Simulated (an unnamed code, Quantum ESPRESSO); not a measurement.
## NaBi (P4/mmm): electron–phonon coupling with Quantum ESPRESSO

What λ does ph.x give for NaBi (P4/mmm), and how does it hang on the broadening? The first relaxation steps of the session are not shown, so no cell shown is the starting entry, unless a step says so.

Program: the unnamed code and Quantum ESPRESSO 7.5. Level of theory: DFT PBEsol, scalar-relativistic, plane waves, PAW, in the first sound run; inputs show where later runs differ. Results are calculated unless marked as measured.

## Step 1: The cell after earlier relaxation steps

Symmetry: P4/mmm, No. 123, tetragonal system. Conventional cell: a = 3.381 Å, b = 3.381 Å, c = 4.841 Å, α = 90.00°, β = 90.00°, γ = 90.00°. Na has 4 Na at 3.38 Å and 8 Bi at 3.40 Å nearest. Bi has 4 Bi at 3.38 Å and 8 Na at 3.40 Å nearest. Farther neighbours are not listed.

As a file:

```cif
data_structure
_symmetry_space_group_name_H-M 'P 1'
_symmetry_Int_Tables_number 1
_cell_length_a 3.3814
_cell_length_b 3.3814
_cell_length_c 4.8413
_cell_angle_alpha 90.000
_cell_angle_beta 90.000
_cell_angle_gamma 90.000
_cell_volume 55.36
loop_
_atom_site_label
_atom_site_type_symbol
_atom_site_fract_x
_atom_site_fract_y
_atom_site_fract_z
_atom_site_occupancy
Na1 Na 0.50000 0.50000 0.50000 1
Bi2 Bi 0.00000 0.00000 0.00000 1
```

## Step 2: Tight relaxation

Residual forces and stress shift phonon frequencies, so the cell is relaxed again, with tight thresholds and the mesh and smearing of this input. Earlier relaxation steps are not shown.

Contents of input.yaml:

```yaml
crystal:
  lattice:
    - [3.3814033219, 0.0, 0.0]
    - [0.0, 3.3814033219, 0.0]
    - [0.0, 0.0, 4.8413209225]
  atoms:
    - { symbol: Na, position: [0.5, 0.5, 0.5] }
    - { symbol: Bi, position: [0.0, 0.0, 0.0] }
kpoints:
  mp_grid: { grid: [8, 8, 6] }
hamiltonian:
  xc: pbesol
scf:
  occupations: { method: methfessel_paxton, width: 0.2 }
output:
  forces: true
  stress: true
  eigenvalues: true
relax:
  adjacent_minimum: "off"
  f_tol: 0.001
  max_steps: 60
  cell: { stress_tol: 0.01 }
```

Command:

```sh
$ dft run input.yaml --threads 4 --pin off --max-ram 8192MiB --backend cpu --events-out ev --progress --plain --runs-dir out
```

Numbers of over 12 decimals in the logs are rounded to 6 here.

The log of the run:

```text
[the first part of the log is left out]
  E_xc         = -188.618872
  E_vxc        = -193.834330  (∫ρ·V_xc dr)
  E_paw        = -10763.123366  (= ΣΔE_a)
  E_vpaw       = -326.324941  (= ΣTr[D̂ρ^β])
  E_aug_tail   = -0.000495  (compensation charges beyond the density's cutoff)
  E_ewald      = -2040.118700
  E_core_change = 0.144446  (= ΣΔE_core)
  E_smearing   = -0.001347  (= −TS)
  E_closure    = 0.000000  (closes the sum)
  Σ components = -13718.519486   (vs F -13718.519486, Δ=0.00e0)
--- Forces (eV/Å), atoms counted from 1 ---
  atom   1  Na    -0.00000000    -0.00000000     0.00000000
  atom   2  Bi    -0.00000000     0.00000000     0.00000000
  max |Σ_I F_I| component: 7.10e-30 eV/Å
--- Stress (GPa, compression-positive) ---
       -0.006253       0.000000       0.000000
        0.000000      -0.006253       0.000000
        0.000000       0.000000      -0.008881
  P = ⅓ Tr σ = -0.0071 GPa (-0.071 kbar)
--- Band table (eV; the first three rows and the last of 60) ---
  k-point 0: bands = ["-44.3350", "-16.4161", "-16.4051", "-16.4051", "-14.7863", "-14.5837", "-14.5679", "-14.5230", "-14.5230", "-4.1704", "5.8063", "8.3049", "10.8782", "10.8782", "14.1655", "14.6693"]
  k-point 1: bands = ["-44.3350", "-16.4169", "-16.4053", "-16.4053", "-14.7863", "-14.5827", "-14.5679", "-14.5229", "-14.5229", "-4.1242", "4.9394", "9.6404", "10.9201", "10.9201", "14.2660", "14.8130"]
  k-point 2: bands = ["-44.3350", "-16.4186", "-16.4057", "-16.4057", "-14.7862", "-14.5806", "-14.5679", "-14.5226", "-14.5226", "-4.0273", "3.9411", "11.0077", "11.0077", "12.0318", "14.4902", "15.2442"]
  k-point 59: bands = ["-44.3298", "-16.4543", "-16.4543", "-16.4067", "-14.6961", "-14.5811", "-14.5811", "-14.4753", "-14.4635", "-0.8413", "5.4649", "5.4649", "7.6556", "10.8732", "11.4219", "11.4219"]
--- Relaxed structure (1 steps of the walk, 1 accepted, 1 SCFs on fresh bases) ---
  F+E_penalty+E_count = -13718.51948571 eV   max|allowed force component| = 3.155e-30 eV/Å   (the final SCF, on the basis selected at the relaxed cell)
  cell:  # Å, volume = 55.3551 Å³
    - [3.3814033219, 0.0, 0.0]
    - [0.0, 3.3814033219, 0.0]
    - [0.0, 0.0, 4.8413209225]
  atoms:
    - { symbol: Na, position: [0.5, 0.5, 0.5] }
    - { symbol: Bi, position: [0.0, 0.0, 0.0] }
```

Wall time 2.1 s (4 threads of Arm Neoverse V1, shared host); peak memory 0.38 GiB.

Little changed from the start: no atom moved by 0.005 Å and no cell edge by 0.1 %.

This step gave:

* pressure: -0.007129 GPa
* volume per atom: 27.68 Å³
* metallic on mesh: yes
* gap on the k-mesh: 0 eV

The largest force is now zero by symmetry and the largest stress component 0.0089 GPa, small enough for phonons.

## Step 3: Deformation potentials: PseudoDojo files, cutoff 1197.3 eV, Fermi–Dirac smearing of 0.1 eV

The exported deformation potentials allow the same Gaussian double-delta sums that other programs print.

This step: DFT PBEsol, scalar-relativistic, plane waves, PseudoDojo norm-conserving pseudopotentials (unnamed code).

Contents of input.yaml:

```yaml
crystal:
  lattice:
    - [3.3814033219, 0.0, 0.0]
    - [0.0, 3.3814033219, 0.0]
    - [0.0, 0.0, 4.8413209225]
  atoms:
    - { symbol: Na, position: [0.5, 0.5, 0.5] }
    - { symbol: Bi, position: [0.0, 0.0, 0.0] }
kpoints:
  mp_grid: { grid: [6, 6, 5] }
hamiltonian:
  xc: pbesol
  pseudopotentials: { kind: nc, accuracy: standard }
scf:
  occupations: { method: fermi_dirac, width: 0.1 }
  n_extra_bands: 14
output:
  eigenvalues: true
basis:
  ecutwfc: 1197.301
phonons:
  method: dfpt
  qmesh: [1, 1, 1]
  temperatures: { t_max: 1000, t_step: 50 }
  qpath:
    path:
      - [[0.0, 0.0, 0.0], [0.0, 0.5, 0.0], [0.5, 0.5, 0.0], [0.0, 0.0, 0.0], [0.0, 0.0, 0.5], [0.0, 0.5, 0.5], [0.5, 0.5, 0.5], [0.0, 0.0, 0.5]]
      - [[0.0, 0.5, 0.0], [0.0, 0.5, 0.5]]
      - [[0.5, 0.5, 0.0], [0.5, 0.5, 0.5]]
    npoints: 10
  electron_phonon_deformation_potentials: { window_half_width: 2.5 }
```

The log of the run:

```text
[...]
zone centre: on kpoints.mp_grid the ground state, and the responses unless they are solved on pairs of k-points, stand on 48 of the mesh's 180 k-points, reduced under 8 symmetry operations, with k and −k counted as one. Each operation leaves every solved displacement unchanged or reverses it
[...]
Crystal: 2 atoms, lattice volume = 55.355 Å³
Basis set: ecut = 1197.301 eV, 5247 PW (Γ), exchange–correlation on 80×80×120 points (8 copies of the dense FFT grid, shifted against one another)
Bands: 26, of which v1, the nominal top of the filled ones, is band 12 counted from 1 (11 counted from 0)
Symmetry: 16 space group operations
k-points: 48 of 180 (irreducible under 8 space group operations)
[...]
SCF iter   1: F=—  HF=-3465.849467 eV  |F-HF|=—  |Δ(HF+E_count)|=         —  Δρ=5.32e-2  dr2=1.90e0  ethr=3.10e-3  ⟨swp⟩=5.3  Hψ=5874  notcnv=0  defer=187
[...]
SCF iter   9: F=-3465.006023 eV  HF=-3465.006023 eV  |F-HF|=2.27e-12  |Δ(HF+E_count)|=  6.37e-12  Δρ=3.48e-8  dr2=4.92e-13  ethr=1.00e-12  ⟨swp⟩=14.3  Hψ=8231  notcnv=0
SCF 1 converged in 9 iterations: F = -3465.006023 eV  dr2 = 4.92e-13
k-points: 30 of 180
[...]
iter 1 solved again at ethr=9.74e-9 eV; its pass at ethr=3.10e-3 eV (dr2=2.34e-6 eV) is discarded
SCF iter   1: F=—  HF=-3465.006022 eV  |F-HF|=—  |Δ(HF+E_count)|=         —  Δρ=1.94e-7  dr2=1.82e-11  ethr=9.74e-9  ⟨swp⟩=5.1  Hψ=6377  notcnv=0
eigensolver tolerance schedule: the retry pair's looser diagonalisation over-reported the residual by 128184.58 of it (diagonalisation noise at 0.67 of the residual, at the tolerance the schedule requests for it); recorded, not acted on — ethr = c·dr2/N_el stays at c = 1.0e-1
[...]
SCF iter   2: F=-3465.006023 eV  HF=-3465.006023 eV  |F-HF|=1.36e-12  |Δ(HF+E_count)|=   8.07e-7  Δρ=8.83e-8  dr2=2.41e-12  ethr=1.00e-12  ⟨swp⟩=5.8  Hψ=4475  notcnv=0
SCF 2 converged in 2 iterations: F = -3465.006023 eV  dr2 = 2.41e-12
phonons: the bands overlap, so this run is a metal and interpolates without the dipole-dipole term. If the crystal is really an insulator or semiconductor, its LO-TO splitting is missing
DFPT response loops at Γ: preconditioner auto → Kerker (q_TF=auto, 2.374 Å⁻¹) (partly filled bands, converged f_vac=0.000); β = 1.00, the filter's whole step (`scf.mixing.beta` (0.50) is not read by the response loops under this deck's `scf.mixing.preconditioner`; to damp them name `kerker` or `kerker_dos`, under which they read `scf.mixing.beta`, and type it under 1.00, their step now; both keys bind the ground state too); Broyden in place of MSR1
NSCF: frozen V_eff on 30 k-points
[...]
SCF converged after 9 iterations
Free energy (F): -3465.006023 eV
[...]
Internal energy: -3464.975545 eV  (E = F + TS)
E sigma→0 (E₀):  -3464.990784 eV
Entropy (-TS):   -0.030478 eV (-15.239 meV/atom)
Fermi energy:    8.095080 eV
[...]
--- Band table (eV; the first three rows and the last of 48) ---
  k-point 0: bands = [... 8 lower, -14.5140, -4.1578, 5.8733, 8.3985, 10.8918, 10.8918, 14.1791, 14.7261, ... 10 higher]
  k-point 1: bands = [... 8 lower, -14.5138, -4.0947, 4.7844, 10.1617, 10.9487, 10.9487, 14.3183, 14.9325, ... 10 higher]
  k-point 2: bands = [... 8 lower, -14.5134, -3.9865, 3.7875, 11.0460, 11.0460, 13.1053, 14.5596, 15.5448, ... 10 higher]
  k-point 47: bands = [... 8 lower, -14.4483, -0.8507, 5.4507, 5.4507, 7.8796, 10.7995, 11.6431, 11.6431, ... 10 higher]
--- Phonons (Γ-DFPT): 4 representative perturbations + reference, on 48 of 180 k-points (Σ response iterations 39) ---
  k mesh reduced under 8 symmetry operations, with k and −k counted as one. Each operation leaves every solved displacement unchanged or reverses it
  ASR residual: 2.263e-2 → 0.000e0 eV/Å²; symmetrization residual: 5.011e-6 eV/Å²
  ASR residual per site (eV/Å²): 2.26e-2 5.62e-5
  Γ frequencies (cm⁻¹): 0.00 0.00 0.00 101.43 101.43 166.29
--- Phonons (arbitrary-q DFPT): 1 irreducible q on the 1×1×1 mesh ---
  q = [0.0000, 0.0000, 0.0000] (star 1, of the zone-centre solve; hermiticity 4.72e-6, symmetrization 1.01e-14): -0.00 -0.00 0.00 101.43 101.43 166.29
  sum rule: each row above includes the acoustic sum rule's correction from the zone centre's row sums; it moved no ω² by more than (16.36 cm⁻¹)²
  mesh force constants: q→R imaginary residual 0.00e0; ASR residual 2.263e-2 → 0.000e0 eV/Å²; symmetrization residual 2.220e-16 eV/Å²
  interpolated dispersion: 93 rows × 6 modes
  density of states and harmonic sums: on the 18×18×13 q-mesh, interpolated from the force constants of a 1×1×1 supercell (no non-analytic term)
  largest difference from the sums on the solved wave vectors: F 7.90e-1 eV, S 1.05e-3 and C_V 2.58e-4 eV/K
  zero-point energy: 0.028518 eV/cell   skipped modes (ω ≤ 0): 3   left out of the sums: 1.19e-4 of the cell's modes: C_V's classical limit lies that fraction below 3 k_B per atom; for a crystal, a wire or a layer, F and S can be off by more, and a phonons.interpolated_qmesh denser along its periods is the remedy for the sampling
Electron–phonon deformation potentials of 1 wavevector written to <dir>
```

Run time: 53 s. Hardware: 4 threads; peak memory 1.5 GiB.

In the SCF lines HF is the Harris–Foulkes energy and dr2 the Hartree energy of the density residual, in eV; the loop may stop once dr2 is under the threshold and the program's other checks hold. Hψ counts applications of the Hamiltonian.

Allen's double-delta sum on the run's k mesh, delta = exp(-(x/sigma)^2)/(sigma sqrt(pi)); at the zone centre the sum is no linewidth. Double-delta sums:

| q1 | q2 | q3 | star | mode | omega (meV) | lambda_q, sigma 0.05 eV | lambda_q, sigma 0.1 eV | lambda_q, sigma 0.2 eV | lambda_q, sigma 0.3 eV | lambda_q, sigma 0.4 eV | half width at sigma 0.2 (meV) | <D²> at sigma 0.2 ((eV/Å)²) | nesting at sigma 0.2 (1/eV²) |
| --- | --- | --- | --- | --- | --- | --- | --- | --- | --- | --- | --- | --- | --- |
| 0 | 0 | 0 | 1 | 1 | -2.79e-7 | - | - | - | - | - | 1.52e-5 | 2.52e-4 | 1.062 |
| 0 | 0 | 0 | 1 | 2 | -1.96e-7 | - | - | - | - | - | 1.52e-5 | 2.52e-4 | 1.062 |
| 0 | 0 | 0 | 1 | 3 | 2.08e-7 | - | - | - | - | - | 1.52e-5 | 2.52e-4 | 1.062 |
| 0 | 0 | 0 | 1 | 4 | 12.58 | 4.53e-30 | 6.66e-11 | 1.09e-4 | 0.001046 | 0.001911 | 2.77e-5 | 4.61e-4 | 1.062 |
| 0 | 0 | 0 | 1 | 5 | 12.58 | 4.53e-30 | 6.66e-11 | 1.09e-4 | 0.001046 | 0.001911 | 2.77e-5 | 4.61e-4 | 1.062 |
| 0 | 0 | 0 | 1 | 6 | 20.62 | 8.50e-30 | 4.16e-30 | 3.87e-19 | 2.80e-10 | 2.97e-7 | 2.64e-19 | 4.40e-18 | 1.062 |

(Part 1 of 2 ends here.)

[Logs are printed without paths, hosts, clocks, repeated set-up lines and the standing remarks that a program may print on its own settings, such as how far it seeks lower states.]

[Hosts, paths, dates, database ids (printed as entryN), source tags and the programs' standing remarks are cut or masked in the printed files.]
